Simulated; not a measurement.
# CsPbF3 (Pm-3m): Grüneisen parameters

Aim: how the phonons of CsPbF3 (Pm-3m) shift with volume, and the thermal expansion that follows.

Calculated with an electronic-structure code; DFT PBEsol, scalar-relativistic, plane waves, PAW; PAW set soft_1.

## (1) The structure

It takes space group Pm-3m (No. 221, cubic). The conventional cell has a = 4.814 Å, b = 4.814 Å, c = 4.814 Å, α = 90.00°, β = 90.00°, γ = 90.00°. Nearest to Cs lie 12 F at 3.40 Å. Pb has 6 F at 2.41 Å nearest. Nearest to F lie 2 Pb at 2.41 Å and 4 Cs at 3.40 Å. Farther neighbours and most contacts between anions are not listed.

## (2) The dispersion

The cell comes from relaxations at this level that are not shown. Stability and thermal properties need the whole zone. Linear response on a 2×2×2 q mesh gives force constants as far as a supercell of that size would, and the tensors from the zone-centre run are typed in so that the long-range dipole term is interpolated apart.

The input, input.yaml:

```yaml
crystal:
  lattice:
    - [4.8142946559, 0.0, 0.0]
    - [0.0, 4.8142946559, 0.0]
    - [0.0, 0.0, 4.8142946559]
  atoms:
    - { symbol: Cs, position: [0.5, 0.5, 0.5] }
    - { symbol: Pb, position: [0.0, 0.0, 0.0] }
    - { symbol: F, position: [0.5, 0.0, 0.0] }
    - { symbol: F, position: [0.0, 0.5, 0.0] }
    - { symbol: F, position: [0.0, 0.0, 0.5] }
kpoints:
  mp_grid: { grid: [6, 6, 6] }
hamiltonian:
  xc: pbesol
  pseudopotentials: { kind: paw, paw: { folder: soft_1 }, xc_functional: pbe }
scf:
  occupations: { method: fixed }
output:
  eigenvalues: true
phonons:
  method: dfpt
  qmesh: [2, 2, 2]
  temperatures: { t_max: 1000, t_step: 50 }
  qpath:
    path:
      - [[0.0, 0.0, 0.0], [0.0, 0.5, 0.0], [0.5, 0.5, 0.0], [0.0, 0.0, 0.0], [0.5, 0.5, 0.5], [0.0, 0.5, 0.0]]
      - [[0.5, 0.5, 0.5], [0.5, 0.5, 0.0]]
    npoints: 10
  non_analytic_term:
    high_frequency_dielectric_tensor: [[3.0776, 0.0, 0.0], [0.0, 3.0776, 0.0], [0.0, 0.0, 3.0776]]
    born_effective_charges:
      - { species: Cs, tensor: [[1.3222, 0.0, 0.0], [0.0, 1.3222, 0.0], [0.0, 0.0, 1.3222]] }
      - { species: Pb, tensor: [[3.2897, 0.0, 0.0], [0.0, 3.2897, 0.0], [0.0, 0.0, 3.2897]] }
      - { species: F, tensor: [[-3.1733, 0.0, 0.0], [0.0, -0.7193, 0.0], [0.0, 0.0, -0.7193]] }
      - { species: F, tensor: [[-0.7193, 0.0, 0.0], [0.0, -3.1733, 0.0], [0.0, 0.0, -0.7193]] }
      - { species: F, tensor: [[-0.7193, 0.0, 0.0], [0.0, -0.7193, 0.0], [0.0, 0.0, -3.1733]] }
    source: "zone-centre run at this cell"
```

Command:

```console
> dft run input.yaml --threads 4 --pin off --max-ram 10240MiB --backend cpu --events-out ev --progress --plain --runs-dir out
```

Numbers of over 12 decimals in the logs are rounded to 6 here.

The program printed:

```text
Engine: dft, aarch64-unknown-linux-gnu
Pseudopotentials: kind: paw
Pseudopotential: Cs, paw, valence charge 9, recommended cutoff 420 eV (normal), soft_1/Cs.paw
Pseudopotential: Pb, paw, valence charge 14, recommended cutoff 420 eV (normal), soft_1/Pb.paw
Pseudopotential: F, paw, valence charge 7, recommended cutoff 420 eV (normal), soft_1/F.paw
Functional definition: PBEsol
  exchange = pbesol_x
  correlation = pbesol_c
Crystal: 5 atoms, lattice volume = 111.583 Å³
Basis set: ecut = 420 eV, 2109 PW (Γ), exchange–correlation on 72×72×72 points (8 copies of the dense FFT grid, shifted against one another)
Bands: 27, of which v1, the nominal top of the filled ones, is band 22 counted from 1 (21 counted from 0)
Symmetry: 48 space group operations
k-points: 20 of 216
Non-local potential: Cs, projectors of the file, l = 0: 3, l = 1: 2, l = 2: 2, l = 3: 2
Non-local potential: Pb, projectors of the file, l = 0: 2, l = 1: 2, l = 2: 2, l = 3: 1
Non-local potential: F, projectors of the file, l = 0: 2, l = 1: 2, l = 2: 1
PAW form: soft (Blöchl's): semilocal exchange-correlation on the pseudo side does not see the compensation charge
PAW frozen core: Cs, regenerated for the run's functional, and the local potential with it (the file was generated under x = pbe(κ = 0.804, μ = 0.219515), c = pbe(β = 0.066725))
PAW frozen core: Pb, regenerated for the run's functional, and the local potential with it (the file was generated under x = pbe(κ = 0.804, μ = 0.219515), c = pbe(β = 0.066725))
PAW frozen core: F, regenerated for the run's functional, and the local potential with it (the file was generated under x = pbe(κ = 0.804, μ = 0.219515), c = pbe(β = 0.066725))
PAW one-centre angular grid: Cs, 194 points (default); XC on 64 Gauss nodes
PAW one-centre angular grid: Pb, 590 points (default); XC on 64 Gauss nodes
PAW one-centre angular grid: F, 110 points (default); XC on 64 Gauss nodes
Initial density: superposition of atomic densities (chi_scale 0.1, normalization cell, long waves kept (reshape's long-wave potential 0.01 eV rms))
Initial wavefunctions: pseudopotential atomic-orbital guess
Functional: x = pbesol(κ = 0.804, μ = 0.123457), c = pbesol(β = 0.046)
SCF iter   1: F=—  HF=-19752.249015 eV  |F-HF|=—  |Δ(HF+E_count)|=         —  Δρ=1.25e-1  dr2=1.46e1  ethr=3.10e-3  ⟨swp⟩=4.8  Hψ=2341  notcnv=0  defer=46
preconditioner: auto → Resta (q_TF=auto, 2.336 Å⁻¹)  ε∞=3.6  [insulator: Δε(μ)=0.453 eV  Ē_g=14.206 eV  n_scr=26 (ndim 8)  ℏωp=22.8 eV  f_vac=0.011  ε∞_Penn≈3.6]
SCF iter   2: F=—  HF=-19749.096754 eV  |F-HF|=—  |Δ(HF+E_count)|=    3.15e0  Δρ=5.64e-2  dr2=2.36e0  ethr=3.10e-3  ⟨swp⟩=3.4  Hψ=1415  notcnv=0  defer=47
SCF iter   3: F=—  HF=-19748.584714 eV  |F-HF|=—  |Δ(HF+E_count)|=   5.12e-1  Δρ=1.46e-2  dr2=4.40e-1  ethr=3.10e-3  ⟨swp⟩=2.0  Hψ=1145  notcnv=0  defer=33
SCF iter   4: F=—  HF=-19748.454214 eV  |F-HF|=—  |Δ(HF+E_count)|=   1.31e-1  Δρ=4.72e-3  dr2=3.04e-2  ethr=1.00e-3  ⟨swp⟩=2.9  Hψ=1069  notcnv=0  defer=56
SCF iter   5: F=—  HF=-19748.450416 eV  |F-HF|=—  |Δ(HF+E_count)|=   3.80e-3  Δρ=9.62e-4  dr2=1.08e-3  ethr=6.90e-5  ⟨swp⟩=2.5  Hψ=995  notcnv=0  defer=59
SCF iter   6: F=—  HF=-19748.450914 eV  |F-HF|=—  |Δ(HF+E_count)|=   4.99e-4  Δρ=2.37e-4  dr2=5.56e-5  ethr=2.46e-6  ⟨swp⟩=2.8  Hψ=896  notcnv=0  defer=57
SCF iter   7: F=—  HF=-19748.450924 eV  |F-HF|=—  |Δ(HF+E_count)|=   9.87e-6  Δρ=2.88e-5  dr2=7.99e-7  ethr=1.26e-7  ⟨swp⟩=2.0  Hψ=900  notcnv=0  defer=53
SCF iter   8: F=—  HF=-19748.450925 eV  |F-HF|=—  |Δ(HF+E_count)|=   2.90e-7  Δρ=7.36e-6  dr2=7.73e-8  ethr=1.82e-9  ⟨swp⟩=2.0  Hψ=908  notcnv=0  defer=40
SCF iter   9: F=—  HF=-19748.450925 eV  |F-HF|=—  |Δ(HF+E_count)|=   2.29e-7  Δρ=2.33e-6  dr2=6.86e-9  ethr=1.76e-10  ⟨swp⟩=2.0  Hψ=907  notcnv=0  defer=40
SCF iter  10: F=—  HF=-19748.450925 eV  |F-HF|=—  |Δ(HF+E_count)|=   8.53e-9  Δρ=3.30e-7  dr2=1.27e-10  ethr=1.56e-11  ⟨swp⟩=2.0  Hψ=901  notcnv=0  defer=40
SCF iter  11: F=-19748.450925 eV  HF=-19748.450925 eV  |F-HF|=0.00e0  |Δ(HF+E_count)|=  3.13e-10  Δρ=6.26e-8  dr2=3.57e-12  ethr=1.00e-12  ⟨swp⟩=13.9  Hψ=3676  notcnv=0
SCF 1 converged in 11 iterations: F = -19748.450925 eV  dr2 = 3.57e-12
  greatest PAW one-centre occupation: 0.985 electrons in one spin orbital (limit 2), on the Pb atom at site 1 (counted from 0), in its partial waves of l = 2
NSCF: frozen V_eff on 20 k-points
NSCF: frozen V_eff on 64 k-points
DFPT response loops at q = (0, 0, 0) (fractional): preconditioner auto → none (the input reference at scf.mixing.eps_inf says where Resta's filter doesn't serve); β = 0.50; Broyden in place of MSR1
NSCF: frozen V_eff on 128 k-points
DFPT response loops at q = (0, 0, -0.5) (fractional): preconditioner auto → Resta (q_TF=auto, 2.336 Å⁻¹)  ε∞=4.8 (no band partly filled); β = 1.00, the filter's whole step (`scf.mixing.beta` (0.50) is not read by the response loops at its default; to damp them type it under 1.00, their step now; it binds the ground state too); Broyden in place of MSR1
NSCF: frozen V_eff on 128 k-points
DFPT response loops at q = (0, -0.5, -0.5) (fractional): mixed as the last ones told, above
NSCF: frozen V_eff on 128 k-points
DFPT response loops at q = (-0.5, -0.5, -0.5) (fractional): mixed as the last ones told, above
SCF converged after 11 iterations
Free energy (F): -19748.450925 eV
Harris-Foulkes:  -19748.450925 eV  (|F-HF|=0.00e0)
Internal energy: -19748.450925 eV  (E = F + TS)
E sigma→0 (E₀):  -19748.450925 eV
Fermi energy:    5.576521 eV
--- Per-component energies (eV) ---
  E_band       = -220.320358
  E_kinetic    = 1026.732535
  E_local      = -3572.111625  (includes V_loc(G=0)·N_el)
  E_nonlocal   = 593.047818
  E_hartree    = 1395.935692
  E_xc         = -612.196388
  E_vxc        = -571.834761  (∫ρ·V_xc dr)
  E_paw        = -15809.068710  (= ΣΔE_a)
  E_vpaw       = -488.027896  (= ΣTr[D̂ρ^β])
  E_aug_tail   = 0.002092  (compensation charges beyond the density's cutoff)
  E_ewald      = -2771.126001
  E_core_change = 0.333662  (= ΣΔE_core)
  E_smearing   = -0.000000  (= −TS)
  E_closure    = -0.000000  (closes the sum)
  Σ components = -19748.450925   (vs F -19748.450925, Δ=0.00e0)
--- Band table (eV; the first three rows and the last of 20) ---
  k-point 0: bands = [... 18 lower, 1.9003, 2.0273, 2.0273, 2.0273, 9.9823, 10.2108, 10.2108, 11.8444, ... 1 higher]
  k-point 1: bands = [... 18 lower, 1.8874, 2.0075, 2.0075, 2.1424, 9.7935, 10.3607, 10.6007, 11.3970, ... 1 higher]
  k-point 2: bands = [... 18 lower, 1.8669, 1.9667, 1.9667, 2.9601, 9.1072, 10.6872, 11.0008, 11.0008, ... 1 higher]
  k-point 19: bands = [... 18 lower, 2.1952, 2.1952, 2.1952, 5.5765, 8.2028, 8.2028, 8.2028, 13.6671, ... 1 higher]
--- Phonons (Γ-DFPT): 4 representative perturbations + reference (Σ response iterations 14) ---
  ASR residual: 2.740e-5 → 0.000e0 eV/Å²; symmetrization residual: 5.722e-6 eV/Å²
  ASR residual per site (eV/Å²): 2.74e-5 9.97e-6 1.98e-5 1.98e-5 1.98e-5
  Γ frequencies (cm⁻¹): -51.62 -51.62 -51.62 0.00 0.00 0.00 24.61 24.61 24.61 54.77 54.77 54.77 169.78 169.78 169.78
--- Phonons (arbitrary-q DFPT): 4 irreducible q on the 2×2×2 mesh ---
  q = [0.0000, 0.0000, 0.0000] (star 1, of the zone-centre solve; hermiticity 2.79e-6, symmetrization 5.62e-12): -51.62 -51.62 -51.62 -0.00 0.00 0.00 24.61 24.61 24.61 54.77 54.77 54.77 169.78 169.78 169.78
  q = [0.0000, 0.0000, -0.5000] (star 3, 9 solved perturbations in 504 linear systems a pass and spin channel, the states on 64 of 216 k-point pairs; hermiticity 9.99e-7, symmetrization 3.87e-13): 6.06 6.06 17.09 17.09 37.98 37.98 53.07 57.53 61.46 68.97 68.97 157.08 167.79 167.79 385.02
  q = [0.0000, -0.5000, -0.5000] (star 3, 9 solved perturbations in 504 linear systems a pass and spin channel, the states on 64 of 216 k-point pairs; hermiticity 1.48e-6, symmetrization 2.97e-13): -65.70 -34.00 -34.00 26.97 34.06 51.79 51.79 71.22 71.22 127.30 127.30 156.42 165.57 325.38 409.05
  q = [-0.5000, -0.5000, -0.5000] (star 1, 4 solved perturbations in 184 linear systems a pass and spin channel, the states on 64 of 216 k-point pairs; hermiticity 3.14e-7, symmetrization 4.21e-12): -68.31 -68.31 -68.31 20.36 20.36 20.36 114.95 114.95 114.95 129.79 129.79 129.79 325.29 325.29 422.65
  sum rule: each row above includes the acoustic sum rule's correction from the zone centre's row sums; it moved no ω² by more than (0.53 cm⁻¹)²
  mesh force constants: q→R imaginary residual 9.32e-18; ASR residual 2.740e-5 → 0.000e0 eV/Å²; symmetrization residual 5.329e-15 eV/Å²
  interpolated dispersion: 63 rows × 15 modes
  density of states and harmonic sums: on the 14×14×14 q-mesh, interpolated from the force constants of a 2×2×2 supercell (with the dipole–dipole term of supplied tensors)
  largest difference from the sums on the solved wave vectors: F 3.16e-1 eV, S 3.63e-4 and C_V 7.52e-5 eV/K
  zero-point energy: 0.092495 eV/cell   skipped modes (ω ≤ 0): 331, of them read as no rigid motion or as one in doubt: 328 (2.800e0 modes/cell left out, lowest -68.31 cm⁻¹)   left out of the sums: 1.87e-1 of the cell's modes: C_V's classical limit lies that fraction below 3 k_B per atom; for a crystal, a wire or a layer, F and S can be off by more, and a phonons.interpolated_qmesh denser along its periods is the remedy for the sampling
```

It took 2 min on 4 threads of Arm Neoverse V2, shared host; peak memory 0.91 GiB.

Numbers from this step:

```
gap on the k-mesh                                       : 2.626 eV
volume per atom                                         : 22.32 Å³
sum-rule residual before enforcement                    : 2.74e-5 eV/Å²
lowest frequency on the path                            : -68.31 cm⁻¹
point group                                             : m-3m
highest frequency on the path or at a solved wavevector : 422.6 cm⁻¹
highest optical mode at the zone centre (no LO-TO term) : 169.8 cm⁻¹
lowest optical zone-centre mode                         : -51.62 cm⁻¹
lowest mode on the q mesh (acoustic modes at Γ apart)   : -68.31 cm⁻¹
```

Frequencies (cm⁻¹) solved at each irreducible wavevector; negative means imaginary. Frequencies by wavevector, by row:

| q in reciprocal lattice units | star | mode 1 | mode 2 | mode 3 | mode 4 | mode 13 | mode 14 | mode 15 |
| --- | --- | --- | --- | --- | --- | --- | --- | --- |
| 0 0 0 | 1 | -51.6 | -51.6 | -51.6 | 0 | 169.8 | 169.8 | 169.8 |
| 0 0 -0.5 | 3 | 6.1 | 6.1 | 17.1 | 17.1 | 167.8 | 167.8 | 385 |
| 0 -0.5 -0.5 | 3 | -65.7 | -34 | -34 | 27 | 165.6 | 325.4 | 409.1 |
| -0.5 -0.5 -0.5 | 1 | -68.3 | -68.3 | -68.3 | 20.4 | 325.3 | 325.3 | 422.6 |

Symmetry leaves 4 wavevectors to solve. The lowest mode among them, the acoustic zeros apart, lies at q = (-0.5, -0.5, -0.5) and is imaginary, 68.3i cm⁻¹, so the energy falls along it.

## (3) Relaxing at another volume, volume ratio 0.97

The volume is scaled by 0.97 and held; symmetry leaves nothing to relax, so this is a single point. The modes can then be followed against volume.

input.yaml, the sections that differ from step 2:

```yaml
crystal:
  lattice:
    - [4.765662092, 0.0, 0.0]
    - [0.0, 4.765662092, 0.0]
    - [0.0, 0.0, 4.765662092]
  atoms:
    - { symbol: Cs, position: [0.5, 0.5, 0.5] }
    - { symbol: Pb, position: [0.0, 0.0, 0.0] }
    - { symbol: F, position: [0.5, 0.0, 0.0] }
    - { symbol: F, position: [0.0, 0.5, 0.0] }
    - { symbol: F, position: [0.0, 0.0, 0.5] }
output:
  forces: true
  stress: true
  eigenvalues: true
# kpoints, hamiltonian, scf: as in step 2
# phonons: removed
```

The program printed:

```text
[...]
Crystal: 5 atoms, lattice volume = 108.236 Å³
Basis set: ecut = 420 eV, 2103 PW (Γ), exchange–correlation on 64×64×64 points (8 copies of the dense FFT grid, shifted against one another)
Bands: 27, of which v1, the nominal top of the filled ones, is band 22 counted from 1 (21 counted from 0)
Symmetry: 48 space group operations
[...]
k-points: 20 of 216
[...]
k-point 0: bands = [... 18 lower, 2.1245, 2.2730, 2.2730, 2.2730, 10.4010, 10.5039, 10.5039, 12.3680, ... 1 higher]
  k-point 1: bands = [... 18 lower, 2.1116, 2.2514, 2.2514, 2.4213, 10.1977, 10.6601, 10.9473, 11.8472, ... 1 higher]
  k-point 2: bands = [... 18 lower, 2.0910, 2.2074, 2.2074, 3.3418, 9.5266, 11.0004, 11.4342, 11.4342, ... 1 higher]
  k-point 19: bands = [... 18 lower, 2.4361, 2.4361, 2.4361, 6.0908, 8.5753, 8.5753, 8.5753, 14.1500, ... 1 higher]
[key lines of the parts left out:]
SCF converged after 8 iterations
Free energy (F): -19748.436130 eV
Fermi energy:    6.090842 eV
P = ⅓ Tr σ = 1.4647 GPa (14.647 kbar)
```

Elapsed: 1.1 s, on 4 threads; peak memory 0.42 GiB; 3.8 s of CPU time.

This step gave:

| Property | Result |
| --- | --- |
| pressure | 1.465 GPa |
| gap on the k-mesh | 2.484 eV |
| volume per atom | 21.65 Å³ |
| direct gap on mesh | 2.484 eV |

At this level the gap is 2.48 eV on the k-mesh of the self-consistent run, which can miss the band edges.

(Part 1 of 2 ends here.)

[Logs are printed without paths, hosts, clocks, repeated set-up lines and the standing remarks that a program may print on its own settings, such as how far it seeks lower states.]

[Hosts, paths, dates, database ids (printed as entryN), source tags and the programs' standing remarks are cut or masked in the printed files.]
